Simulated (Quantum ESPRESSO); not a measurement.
# K K ELNES/XANES of K (Pm-3m) from DFT, part 3 of 3

Aim: the near-edge shape at the K K edge of K (Pm-3m), and what the core hole does to it.

Quantum ESPRESSO 7.5; X-ray absorption near-edge structure, plane-wave PAW PBEsol, one-electron final states by a Lanczos continued fraction.

So far. Step 8 (Spectrum with XCH, K atom 1): Main maxima below 30 eV (height): 1.9 eV (1.84), 7.1 eV (2.11), 15.2 eV (1.31), 15.9 eV (1.32), 20.3 eV (1.24) and 25.9 eV (1.13).  Step 8 (Spectrum with XCH, K atom 1): The total-energy difference is 3619.30 eV. One term is added: -19.86 eV, since the hole is spin-paired here and a spin-polarised one costs that much less in the free atom (computed apart). The photon energy is then 3599.44 eV. The tabulated edge of the element is 3608.4 eV.

This is not the structure that K takes at ambient pressure and room temperature (bcc); it is a model or a phase of other conditions.

## 9. Another broadening

The final state's lifetime shortens with energy, so measured features broaden above the edge; the saved Lanczos coefficients are redrawn with a width that grows.

Input file xspectra_plot.in:

```
&input_xspectra
   calculation='xanes_dipole', edge='K'
   prefix='x', outdir='tmp', xiabs=1, xe0=1.4615
   xonly_plot=.true., x_save_file='xanes.sav'
   xniter=3000, xcheck_conv=20, xerror=0.005
   xcoordcrys=.false., xepsilon(1)=1, xepsilon(2)=0, xepsilon(3)=0
/
&plot
   xnepoint=413, xemin=-10, xemax=45, terminator=.true., cut_occ_states=.true.
   gamma_mode='variable', gamma_energy(1)=4, gamma_energy(2)=25, gamma_value(1)=0.37, gamma_value(2)=2.5
/
&pseudos
   filecore='../K.wfc'
/
&cut_occ
   cut_desmooth=0.1, cut_stepl=0.05, cut_stepu=0.05, cut_ierror=1e-5
/
7 7 7 0 0 0
```

Started as:

```sh
$ OMP_NUM_THREADS=1 xspectra.x -in xspectra_plot.in > xspectra_plot.out
```

What it wrote:

```text
     [... banner and references ...]
Reading input_file
     -------------------------------------------------------------------------

     calculation: xanes_dipole

     xonly_plot: TRUE
        => only the spectrum plot

     main plot parameters:
        cut_occ_states: TRUE
        gamma_mode:  variable
        -> first, constant up to point ( 4.00, 0.37) [eV]
        -> then, linear up to point (25.00, 2.50) [eV]
        -> finally, constant up to xemax
        xemin [eV]: -10.00
        xemax [eV]:  45.00
        xnepoint:  413
[...]
xemin [eV]: -10.00
        xemax [eV]:  45.00
        xnepoint:  413
        energy-dependent broadening parameter:
         -> first, constant up to point ( 4.00, 0.37) [eV]
         -> then, linear up to point (25.00, 2.50) [eV]
         -> finally, constant up to xemax
        Core level energy [eV]:  -3608.
         (from electron binding energy of neutral atoms in X-ray data booklet)

     Cross-section successfully written in xanes.dat

     -------------------------------------------------------------------------
                                END JOB XSpectra
     -------------------------------------------------------------------------
[key lines of the parts left out:]
Fermi level [eV]:   1.8107
```

It took 3.9 s on 1 MPI rank of Intel Xeon 6975P-C (Granite Rapids), shared host; peak memory 0.05 GiB.

With a Lorentzian half width 0.37 eV up to 4 eV, rising linearly to 2.5 eV at 25 eV, the maxima are 1.9 eV (1.95), 7.1 eV (1.74) and 15.6 eV (1.08).

## 10. Another broadening

The saved Lanczos coefficients are redrawn with another constant width, to see how the features depend on it.

Edit xspectra_plot.in of step 9 so:

```diff
@@ -9,3 +9,3 @@
    xnepoint=413, xemin=-10, xemax=45, terminator=.true., cut_occ_states=.true.
-   gamma_mode='variable', gamma_energy(1)=4, gamma_energy(2)=25, gamma_value(1)=0.37, gamma_value(2)=2.5
+   xgamma=0.15
 /
```

What it wrote:

```text
     [... banner and references ...]
Reading input_file
     -------------------------------------------------------------------------

     calculation: xanes_dipole

     xonly_plot: TRUE
        => only the spectrum plot

     main plot parameters:
        cut_occ_states: TRUE
        gamma_mode:  constant
        -> using xgamma [eV]:  0.15
        xemin [eV]: -10.00
        xemax [eV]:  45.00
        xnepoint:  413
        xe0 [eV]:   1.461500 (energy zero read in input file)

     WARNING: variable ef_r is obsolete

[...]
Using the following parameters:
        xe0 [eV]:    1.4615
        the occupied states are elimintate from the spectrum
        xemin [eV]: -10.00
        xemax [eV]:  45.00
        xnepoint:  413
        constant broadening parameter [eV]:    0.150
        Core level energy [eV]:  -3608.
         (from electron binding energy of neutral atoms in X-ray data booklet)

     Cross-section successfully written in xanes.dat

     -------------------------------------------------------------------------
                                END JOB XSpectra
     -------------------------------------------------------------------------
[key lines of the parts left out:]
Fermi level [eV]:   1.8107
```

The job ended after 4 s (1 MPI rank; peak memory 0.05 GiB).

With a Lorentzian half width 0.15 eV, the maxima are 0.1 eV (0.74), 1.9 eV (2.61), 7.1 eV (2.75), 15.2 eV (1.56), 16.0 eV (1.70), 17.4 eV (1.37) and 20.4 eV (1.54).

## 11. Spectrum with XCH, other settings, K atom 1

Another set-up is tried: k mesh from sound to 1×1×1.

Input file xspectra.in:

```
&input_xspectra
   calculation='xanes_dipole', edge='K'
   prefix='x', outdir='tmp', xiabs=1, xe0=1.4615
   xonly_plot=.false., x_save_file='xanes.sav'
   xniter=3000, xcheck_conv=20, xerror=0.005
   xcoordcrys=.false., xepsilon(1)=1, xepsilon(2)=0, xepsilon(3)=0
/
&plot
   xnepoint=413, xemin=-10, xemax=45, terminator=.true., cut_occ_states=.true.
   xgamma=0.4
/
&pseudos
   filecore='../K.wfc'
/
&cut_occ
   cut_desmooth=0.1, cut_stepl=0.05, cut_stepu=0.05, cut_ierror=1e-5
/
1 1 1 0 0 0
```

Started as:

```sh
$ OMP_NUM_THREADS=1 mpirun --oversubscribe --bind-to none -np 4 xspectra.x -in xspectra.in > xspectra.out
```

What it wrote:

```text
     [... banner and references ...]
Reading input_file

     calculation: xanes_dipole

     xepsilon  [cartesian coordinates]:   1.000000   0.000000   0.000000

     xonly_plot: FALSE
        => complete calculation: Lanczos + spectrum plot

     filecore (core-wavefunction file): ../K.wfc

     main plot parameters:
        cut_occ_states: TRUE
        gamma_mode:  constant
        -> using xgamma [eV]:  0.40
        xemin [eV]: -10.00
        xemax [eV]:  45.00
        xnepoint:  413
        xe0 [eV]:   1.461500 (energy zero read in input file)

[...]
Results of STEP 1 successfully written in x_save_file
     x_save_file name:
     ->  xanes.sav
     x_save_file version:  2

     ... End STEP 1 ...

     ... Begin STEP 2 ...

     The spectrum is calculated using the following parameters:
        xe0 [eV]:    1.4615
        the occupied states are elimintate from the spectrum
        xemin [eV]: -10.00
        xemax [eV]:  45.00
        xnepoint:  413
        constant broadening parameter [eV]:    0.400
        Core level energy [eV]:  -3608.
         (from electron binding energy of neutral atoms in X-ray data booklet)

     Cross-section successfully written in xanes.dat

     ... End STEP 2 ...

                                END JOB XSpectra
```

Wall time 2.2 s (4 MPI ranks); peak memory 0.13 GiB; 7.6 s of CPU time.

The run finished. A setting was moved off its sound value on purpose, so it serves as a test and not as the result.

The fault put into the input: the spectrum is summed over the zone centre alone.

The scaled spectrum changes by 154 % r.m.s. Another feature, at 3.2 eV (7.26), becomes the highest below 24 eV; the one at 7.1 eV (2.11) is now at 6.0 eV (1.52).

```csv
E (eV),first run,this run
-2.0,0.06,0.06
-0.5,0.22,0.10
1.0,0.87,0.26
2.5,1.24,2.01
4.0,0.47,1.44
5.5,0.51,0.71
7.0,2.07,0.31
8.5,1.22,0.11
10.0,0.99,0.10
11.5,0.80,0.13
13.0,0.71,0.30
14.5,1.11,2.49
16.0,1.31,1.16
17.5,1.03,0.40
19.0,0.99,0.28
20.5,1.20,0.96
22.0,0.99,2.65
23.5,0.92,1.84
25.0,0.91,0.27
26.5,1.05,0.15
28.0,0.78,0.21
29.5,0.85,1.71
31.0,0.77,0.16
```

## 12. Supercell without a hole, the energy reference

The cutoff changes for the next run, so it gets a reference energy of its own.

Input file scf.in:

```
&control
   calculation='scf', prefix='x', pseudo_dir='../pp', outdir='tmp', tprnfor=.true.
/
&system
   ibrav=0, nat=2, ntyp=1, nbnd=13
   ecutwfc=75, ecutrho=600
   occupations='smearing', smearing='mv', degauss=0.015
/
&electrons
   conv_thr=2.0e-08, electron_maxstep=120
   mixing_beta=0.5
/
ATOMIC_SPECIES
K 1.0 K.pbesol-spn-kjpaw.UPF
CELL_PARAMETERS angstrom
  4.31043949 0.00000000 4.31043949
  0.00000000 4.31043949 4.31043949
  0.00000000 -4.31043949 4.31043949
ATOMIC_POSITIONS crystal
K    0.00000000 0.00000000 0.00000000
K    0.00000000 0.50000000 0.50000000
K_POINTS automatic
6 6 6 0 0 0
```

Started as:

```sh
$ OMP_NUM_THREADS=1 mpirun --oversubscribe --bind-to none -np 4 pw.x -nk 4 -in scf.in > scf.out
```

What it wrote:

```text
     [... banner and references ...]
[banner, memory and clock lines left out]
Found identity + (  0.0000 -0.5000 -0.5000) symmetry
     This is a supercell, fractional translations are disabled
     using ibrav=0 with symmetry is DISCOURAGED, use correct ibrav instead

     G-vector sticks info

     bravais-lattice index     =            0
     lattice parameter (alat)  =      11.5195  a.u.
     unit-cell volume          =    1080.9143 (a.u.)^3
[...]
ewald contribution        =     -56.42862487 Ry
     one-center paw contrib.   =    -107.80079445 Ry

     convergence has been achieved in   6 iterations

     Forces acting on atoms (cartesian axes, Ry/au):

     atom    1 type  1   force =    -0.00000000    0.00000000    0.00000000
     atom    2 type  1   force =     0.00000000    0.00000000   -0.00000000

     Total force =     0.000000     Total SCF correction =     0.000000

     XML data file, charge density, pseudopotentials, collected wavefunctions
[key lines of the parts left out:]
!    total energy              =    -222.73389316 Ry
the Fermi energy is     1.4842 ev
```

It took 18 s on 4 MPI ranks; peak memory 0.38 GiB.

Reference energy: -32725.564 eV with the cores included.

## 13. Supercell with XCH, K atom 1

A test of how far the result depends on this setting.

Changed against the first core-hole run: cutoff (Ry) to 75 and density cutoff (Ry) to 600.

Edit scf.in of step 12 so:

```diff
@@ -4,3 +4,3 @@
 &system
-   ibrav=0, nat=2, ntyp=1, nbnd=13
+   ibrav=0, nat=2, ntyp=2, nbnd=14
    ecutwfc=75, ecutrho=600
@@ -13,2 +13,3 @@
 ATOMIC_SPECIES
+K0 1.0 K.pbesol-spn-kjpaw-1sch.UPF
 K 1.0 K.pbesol-spn-kjpaw.UPF
@@ -19,3 +20,3 @@
 ATOMIC_POSITIONS crystal
-K    0.00000000 0.00000000 0.00000000
+K0   0.00000000 0.00000000 0.00000000
 K    0.00000000 0.50000000 0.50000000
```

What it wrote:

```text
     [... banner and references ...]
[banner, memory and clock lines left out]
using ibrav=0 with symmetry is DISCOURAGED, use correct ibrav instead

     G-vector sticks info

     bravais-lattice index     =            0
     lattice parameter (alat)  =      11.5195  a.u.
     unit-cell volume          =    1080.9143 (a.u.)^3
     number of atoms/cell      =            2
     number of atomic types    =            2
[...]
ewald contribution        =     -62.97990562 Ry
     one-center paw contrib.   =     -96.72424705 Ry

     convergence has been achieved in   8 iterations

     Forces acting on atoms (cartesian axes, Ry/au):

     atom    1 type  1   force =    -0.00000000    0.00000000    0.00000000
     atom    2 type  2   force =     0.00000000    0.00000000   -0.00000000

     Total force =     0.000000     Total SCF correction =     0.000000

     XML data file, charge density, pseudopotentials, collected wavefunctions
[key lines of the parts left out:]
!    total energy              =    -227.34472867 Ry
the Fermi energy is     1.4609 ev
```

It took 26 s on 4 MPI ranks; peak memory 0.39 GiB; 1.7 min of CPU time.

Energy with the hole: -29106.271 eV, cores included.

## 14. Spectrum with XCH, K atom 1

Changed against the first core-hole run: cutoff (Ry) to 75 and density cutoff (Ry) to 600.

Edit xspectra.in of step 11 so:

```diff
@@ -2,3 +2,3 @@
    calculation='xanes_dipole', edge='K'
-   prefix='x', outdir='tmp', xiabs=1, xe0=1.4615
+   prefix='x', outdir='tmp', xiabs=1, xe0=1.4609
    xonly_plot=.false., x_save_file='xanes.sav'
@@ -17,2 +17,2 @@
 /
-1 1 1 0 0 0
+7 7 7 0 0 0
```

Started as:

```sh
$ OMP_NUM_THREADS=1 mpirun --oversubscribe --bind-to none -np 4 xspectra.x -nk 4 -in xspectra.in > xspectra.out
```

What it wrote:

```text
     [... banner and references ...]
Reading input_file

     calculation: xanes_dipole

     xepsilon  [cartesian coordinates]:   1.000000   0.000000   0.000000

     xonly_plot: FALSE
        => complete calculation: Lanczos + spectrum plot

     filecore (core-wavefunction file): ../K.wfc

     main plot parameters:
        cut_occ_states: TRUE
        gamma_mode:  constant
        -> using xgamma [eV]:  0.40
        xemin [eV]: -10.00
        xemax [eV]:  45.00
        xnepoint:  413
        xe0 [eV]:   1.460900 (energy zero read in input file)

[...]
Results of STEP 1 successfully written in x_save_file
     x_save_file name:
     ->  xanes.sav
     x_save_file version:  2

     ... End STEP 1 ...

     ... Begin STEP 2 ...

     The spectrum is calculated using the following parameters:
        xe0 [eV]:    1.4609
        the occupied states are elimintate from the spectrum
        xemin [eV]: -10.00
        xemax [eV]:  45.00
        xnepoint:  413
        constant broadening parameter [eV]:    0.400
        Core level energy [eV]:  -3608.
         (from electron binding energy of neutral atoms in X-ray data booklet)

     Cross-section successfully written in xanes.dat

     ... End STEP 2 ...

                                END JOB XSpectra
```

Run time: 4.3 min. Hardware: 4 MPI ranks; peak memory 0.34 GiB; 17 min of CPU time.

```csv
E (eV),first run,this run
-2.0,0.06,0.06
-1.0,0.12,0.12
0.0,0.48,0.47
1.0,0.87,0.87
2.0,1.82,1.82
3.0,0.66,0.66
4.0,0.47,0.47
5.0,0.55,0.55
6.0,0.74,0.74
7.0,2.07,2.07
8.0,1.35,1.35
9.0,1.11,1.11
10.0,0.99,0.99
11.0,0.97,0.97
12.0,0.54,0.54
13.0,0.71,0.71
14.0,0.88,0.88
15.0,1.26,1.26
16.0,1.31,1.31
17.0,1.06,1.06
18.0,0.89,0.89
19.0,0.99,1.00
20.0,1.16,1.16
21.0,0.98,0.98
22.0,0.99,0.99
23.0,0.90,0.90
24.0,0.92,0.92
25.0,0.91,0.91
26.0,1.12,1.12
27.0,0.97,0.97
28.0,0.78,0.78
29.0,0.88,0.88
30.0,0.90,0.90
31.0,0.77,0.77
32.0,1.05,1.05
```

Against the first run the r.m.s. difference is 0 %. The highest intensity below 24 eV stays at 7.1 eV.

The photon energy of the zero moves by -0.01 eV.

## 15. With and without the hole

Both curves are counted from their own zero, so only the shift of weight within the empty states shows.

```csv
E (eV),no hole,XCH
-2.0,0.05,0.06
-1.0,0.09,0.12
0.0,0.34,0.48
1.0,0.64,0.87
2.0,0.95,1.82
3.0,0.88,0.66
4.0,0.93,0.47
5.0,0.52,0.55
6.0,0.42,0.74
7.0,0.99,2.07
8.0,1.36,1.35
9.0,1.46,1.11
10.0,1.43,0.99
11.0,1.46,0.97
12.0,0.96,0.54
13.0,0.60,0.71
14.0,0.70,0.88
15.0,0.89,1.26
16.0,1.36,1.31
17.0,1.14,1.06
18.0,1.59,0.89
19.0,1.08,0.99
20.0,1.22,1.16
21.0,1.09,0.98
22.0,1.16,0.99
23.0,1.22,0.90
24.0,0.89,0.92
25.0,1.03,0.91
26.0,1.03,1.12
27.0,1.25,0.97
28.0,1.02,0.78
29.0,0.95,0.88
30.0,1.01,0.90
31.0,0.93,0.77
32.0,0.88,1.05
```

With each curve scaled to its own mean, the area from −2 to 6 eV with the hole is 5.3 against 4.5, and the centre of weight from −1 to 20 eV moves by -0.8 eV: the hole pulls the absorber's empty states down.

## 16. Results

```
absorber and edge                               : K K, atom 1 of the ground-state input (counted from 1)
surroundings                                    : 6 K at 4.31 Å (octahedral, site symmetry m-3m)
highest intensity below 24 eV                   : 7.1 eV above the zero, height 2.11
photon energy of the zero, with the added terms : 3599.4 eV (raw 3619.3 eV; PBEsol puts this hole about 5 eV below PBE, itself good to a few eV)
```

The K K edge of atom 1, with 6 K at 4.31 Å (octahedral, site symmetry m-3m), has its highest intensity of the first 24 eV at 7.1 eV above the zero, near 3607 eV in photon energy (PBEsol puts this hole about 5 eV below PBE, itself good to a few eV), 2.1 times the mean level of the first 20 eV (Lorentzian half width 0.4 eV). With each curve scaled to its own mean, the area from −2 to 6 eV with the hole is 5.3 against 4.5, and the centre of weight from −1 to 20 eV moves by -0.8 eV: the hole pulls the absorber's empty states down. Changing the cutoff (Ry) to 75 and density cutoff (Ry) to 600 alters the shape by 0 % r.m.s., so this setting is converged. The holes are only 6.1 Å apart, so the shape is probably not converged with cell size; no larger cell was run here. Lifetime broadening is put in by hand, and intensities beyond about 20 eV depend on it and on the partial waves. The structure is a computed Materials Project entry and may be a hypothetical form.

[Banner, clock and machine lines of the logs are left out without a mark of their own.]

[Logs are printed without paths, hosts, clocks, repeated set-up lines and the standing remarks that a program may print on its own settings, such as how far it seeks lower states.]

[Hosts, paths, dates, database ids (printed as entryN), source tags and the programs' standing remarks are cut or masked in the printed files.]

[Lists of maxima count a maximum above −3 eV only where it reaches 4 % of the highest in the window and stands out from its surroundings by 2 % of it (1.5 % where it reaches 55 %); shoulders and weaker maxima are passed over, and of the rest the first, up to two pre-edge ones and the few strongest are named.]
